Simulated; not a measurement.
# Charge state −1 of V_Cs in CsH (Fm-3m), part 2 of 2

One charge state (−1) of a vacancy in CsH (Fm-3m), run in a cell of 128 host atoms with 1 Cs taken out.

Plane-wave PAW DFT, PBEsol; relaxation and single points of a defect supercell at fixed charge in a uniform background.

So far: Starting point; The atoms on their starting sites, PBEsol; Relaxation.

**4. Single point on the relaxed structure**

Level of this step: plane-wave PAW DFT, PBEsol; single point of a supercell at fixed charge in a uniform background.

The energy is taken again at one point at (¼, ¼, ¼), on the same structure. This run also reports how far each state near the gap is spread.

The sampling is now one point at (¼, ¼, ¼).

The input, qm1.quarter/input.yaml:

```yaml
crystal:
  checkpoint: "../qm1.relax.run"
  host: checkpoint
total_charge: -1
basis:
  ecutwfc: 420
  xc_grid: 2
hamiltonian:
  xc: pbesol
kpoints:
  mp_grid: { grid: [1, 1, 1], shift: [0.25, 0.25, 0.25] }
scf:
  occupations: { method: fixed }
  max_iter: 100
output:
  forces: true
  charged_corrections:
    epsilon: 3.3
    static_epsilon: 9.67
    defect_position: [0.5, 0.5, 0.5]
  eigenvalues: true
  eigenstates: { localisation: true }
  populations: true
checkpoint:
  read: "../qm1.relax.run"
  write: "../qm1.quarter.run"
  compress: false
  write_wavefunctions: false
  write_every: 100000
```

Started as:

```console
dft run input.yaml --threads 8 --pin off --max-ram 14131MiB --backend cpu --events-out ev --progress --plain --runs-dir out
```

Numbers of over 12 decimals in the logs are rounded to 6 here.

Log:

```text
[...]
crystal.checkpoint: the structure is that of <dir>, a `relax` run, at its step 3: its result, under pbesol at a charge of -1 e; 127 atoms read, 0 with a starting moment; crystal.structure_sha256 for this input is
[...]
Crystal: 127 atoms, lattice volume = 3905.370 Å³
Basis set: ecut = 420 eV, 76393 PW (Γ), exchange–correlation on 240×240×240 points (8 copies of the dense FFT grid, shifted against one another)
Bands: 443, of which v1, the nominal top of the filled ones, is band 316 counted from 1 (315 counted from 0)
Symmetry: 1 space group operations
[...]
k-points: 1
[...]
Stability of the state it starts from, as read at its close in the unpolarized treatment: not read negative (Ritz values of 1 − χ₀K, real part plus size of imaginary part, from 0.90 to 1.6, by its mixing steps under no symmetry)
[...]
atom  90  Cs    -0.00005691     0.00761284    -0.00736627
  [... 1 atom left out ...]
  atom  92  Cs    -0.00788077     0.00053399    -0.00448773
  [... 23 atoms left out ...]
  atom 116  Cs     0.00131335    -0.00717833    -0.00722128
  [... 11 atoms left out ...]
  max |Σ_I F_I| component: 2.53e-7 eV/Å
[...]
E_corr1          = +0.400154  (monopole, q²α_M/2εL)
[...]
--- Band table (eV) ---
[...]
--- Löwdin populations: 127 sites ---
  site symbol       q [e]
     0     Cs      8.3273
     1      H      1.5996
  [... 43 atoms left out ...]
    45      H      1.6069
  [... 5 atoms left out ...]
    51      H      1.6067
  [... 1 atom left out ...]
    53      H      1.6069
  [... 21 atoms left out ...]
    75      H      1.6069
  [... 1 atom left out ...]
    77      H      1.6068
  [... 5 atoms left out ...]
    83      H      1.6071
  [... 1 atom left out ...]
    85     Cs      8.3067
  [... 3 atoms left out ...]
    89     Cs      8.3070
  [... 1 atom left out ...]
    91     Cs      8.3069
  [... 23 atoms left out ...]
   115     Cs      8.3067
  [... 11 atoms left out ...]
  spilling = 0.008717 (of n_electrons = 632.000000)
[key lines of the parts left out:]
SCF converged after 4 iterations
Free energy (F): -352923.285807 eV
Fermi energy:    3.562291 eV
```

Wall time 2.6 min (8 threads of Arm Neoverse N1, shared host); peak memory 8 GiB.

Under PBEsol at one point at (¼, ¼, ¼) the largest force component on this structure is 0.01 eV/Å.

From eigenstates.tsv, first k-point; energies on the run's zero. The participation number counts the atoms that a state is spread over, of 127; bands count from 0.

| spin | band | energy (eV) | occupation | participation | largest share on | share |
| --- | --- | --- | --- | --- | --- | --- |
| both | 310 | 3.302 | 2.00 | 9.3 | H54 | 0.19 |
| both | 311 | 3.303 | 2.00 | 9.4 | H46 | 0.21 |
| both | 312 | 3.484 | 2.00 | 24.1 | H85 | 0.05 |
| both | 313 | 3.539 | 2.00 | 65.8 | H52 | 0.03 |
| both | 314 | 3.562 | 2.00 | 54.9 | H52 | 0.04 |
| both | 315 | 3.562 | 2.00 | 54.8 | H46 | 0.04 |
| both | 316 | 5.764 | 0.00 | 122.7 | H18 | 0.01 |
| both | 317 | 5.764 | 0.00 | 122.7 | H123 | 0.01 |
| both | 318 | 5.776 | 0.00 | 125.1 | Cs57 | 0.01 |
| both | 319 | 5.804 | 0.00 | 118.2 | Cs126 | 0.01 |
| both | 320 | 6.401 | 0.00 | 121.5 | H2 | 0.01 |

Under PBEsol at one point at (¼, ¼, ¼), the highest filled state is spread over 55 of 127 atoms, and the lowest empty one, 2.20 eV above it, is spread over 123 of 127 atoms.

Valence electrons by atom (Löwdin), nearest atoms first, with the excess over far atoms of the same element, which can also hold differences between inequivalent host sites (the log counts sites from 0):

```csv
atom,distance from the centre (Å),electrons,excess
H78,3.39,1.607,0.006
H54,3.39,1.607,0.006
H76,3.41,1.607,0.006
H84,3.41,1.607,0.006
H52,3.41,1.607,0.006
H46,3.41,1.607,0.006
Cs86,4.29,8.307,-0.013
Cs92,4.30,8.307,-0.013
```

**5. Single point**

The relaxed structure is kept and the sampling changed to a 2×2×2 shifted mesh.

The sampling is now a 2×2×2 shifted mesh.

The input, qm1.mesh/input.yaml:

```yaml
crystal:
  checkpoint: "../qm1.relax.run"
  host: checkpoint
total_charge: -1
basis:
  ecutwfc: 420
  xc_grid: 2
hamiltonian:
  xc: pbesol
kpoints:
  mp_grid: { grid: [2, 2, 2], shift: [0.5, 0.5, 0.5] }
scf:
  occupations: { method: fixed }
  max_iter: 100
output:
  forces: true
  charged_corrections:
    epsilon: 3.3
    static_epsilon: 9.67
    defect_position: [0.5, 0.5, 0.5]
  eigenvalues: true
checkpoint:
  read: "../qm1.relax.run"
  write: "../qm1.mesh.run"
  compress: false
  write_wavefunctions: false
  write_every: 100000
```

Log:

```text
[...]
Crystal: 127 atoms, lattice volume = 3905.370 Å³
Basis set: ecut = 420 eV, 76393 PW (Γ), exchange–correlation on 240×240×240 points (8 copies of the dense FFT grid, shifted against one another)
Bands: 443, of which v1, the nominal top of the filled ones, is band 316 counted from 1 (315 counted from 0)
Symmetry: 1 space group operations
[...]
k-points: 4 of 8 (time reversal used)
[...]
SCF iter   5: F=-352923.319894 eV  HF=-352923.319894 eV  |F-HF|=1.66e-8  |Δ(HF+E_count)|=   1.99e-7  Δρ=3.19e-7  dr2=6.39e-9  ethr=9.72e-12  ⟨swp⟩=2.0  Hψ=5168  notcnv=0
SCF 1 converged in 5 iterations: F = -352923.319894 eV  dr2 = 6.39e-9
[...]
SCF converged after 5 iterations
Free energy (F): -352923.319894 eV
[...]
Internal energy: -352923.319894 eV  (E = F + TS)
E sigma→0 (E₀):  -352923.319894 eV
Fermi energy:    3.560624 eV
[...]
--- Forces (eV/Å), atoms counted from 1 ---
  atom   1  Cs     0.00124403     0.00387006     0.00109440
  atom   2  H      0.00173042     0.00088383    -0.00247354
  [... 43 atoms left out ...]
  atom  46  H     -0.00364844    -0.00177630     0.00395889
  [... 5 atoms left out ...]
  atom  52  H      0.00175174     0.00333158     0.00102321
  [... 1 atom left out ...]
  atom  54  H      0.00038120     0.00315697    -0.00146464
  [... 21 atoms left out ...]
  atom  76  H      0.00247324    -0.00285574    -0.00077401
  [... 1 atom left out ...]
  atom  78  H     -0.00392339     0.00000495     0.00064653
  [... 5 atoms left out ...]
  atom  84  H     -0.00256251    -0.00036644    -0.00721517
  [... 1 atom left out ...]
  atom  86  Cs    -0.00728781    -0.00676923     0.00300799
  [... 3 atoms left out ...]
  atom  90  Cs    -0.00004616     0.00711706    -0.00686457
  [... 1 atom left out ...]
  atom  92  Cs    -0.00757116     0.00032417    -0.00414307
  [... 23 atoms left out ...]
  atom 116  Cs     0.00112359    -0.00686208    -0.00688959
  [... 11 atoms left out ...]
  max |Σ_I F_I| component: 7.50e-7 eV/Å
[...]
E_corr1          = +0.400154  (monopole, q²α_M/2εL)
[...]
--- Band table (eV) ---
[...]
[... further k-points left out ...]
```

Wall time 10 min (8 threads); peak memory 10 GiB; 79 min of CPU time.

Under PBEsol at a 2×2×2 shifted mesh the largest force component on this structure is 0.01 eV/Å. Filled and empty levels lie 2.20 eV apart.

From the caveats of place-levels on the PBEsol run of this state at a 2×2×2 shifted mesh, each cut to its opening words:

- charge −1: how wide its charge is, is not read beside other atoms or cores, and a band state would take no correction

**6. What came out**

* charge: −1
* total moment: none, the run has no spin polarisation
* energy gained in the first finished relaxation of this state as set up: 0.69 eV, from the randomly displaced start
* largest displacement from the ideal sites: 0.28 Å
* atoms nearest to the centre: H 3.39, H 3.39, H 3.41, H 3.41, H 3.41, H 3.41 Å
* correction by place-levels, image charge and alignment (PBEsol): 0.25 eV
* highest filled state at the first k-point: spread over 55 of 127 atoms
* lowest empty state at the first k-point: 2.20 eV above it, spread over 123 of 127 atoms

In words: At charge −1 the cell relaxes by 0.69 eV from its start (a figure that depends in part on that start) in its first finished relaxation; after the last one (PBEsol) atoms stand up to 0.28 Å from the ideal sites; at the first k-point the highest filled state is spread over 55 of 127 atoms and the lowest empty one lies 2.20 eV above it. place-levels (PBEsol) holds charge −1 at 0 μB, and puts (0/−1) at 0.00 eV (with band filling) above the valence top, with a gap of 2.06 eV. Counted from the ideal sites, the relaxation gains 0.53 eV. Under PBEsol, the energy fell by 0.692 eV from the randomly displaced start; against the sites as typed, H84 ends farthest off, by 0.28 Å, once the mean shift is taken out. Limits: PBEsol makes the gap too small and tends to spread out bound carriers; spin–orbit coupling, which can matter with heavy atoms, is left out.

[Logs are printed without paths, hosts, clocks, repeated set-up lines and the standing remarks that a program may print on its own settings, such as how far it seeks lower states.]

[Hosts, paths, dates, database ids (printed as entryN), source tags and the programs' standing remarks are cut or masked in the printed files.]

[A defect's name tells the site on which it was built; relaxed atoms can leave that site.]

[For some hosts the program warned that the k-mesh of the response run may be too coarse for force constants and the static dielectric constant; such warnings are not shown here.]
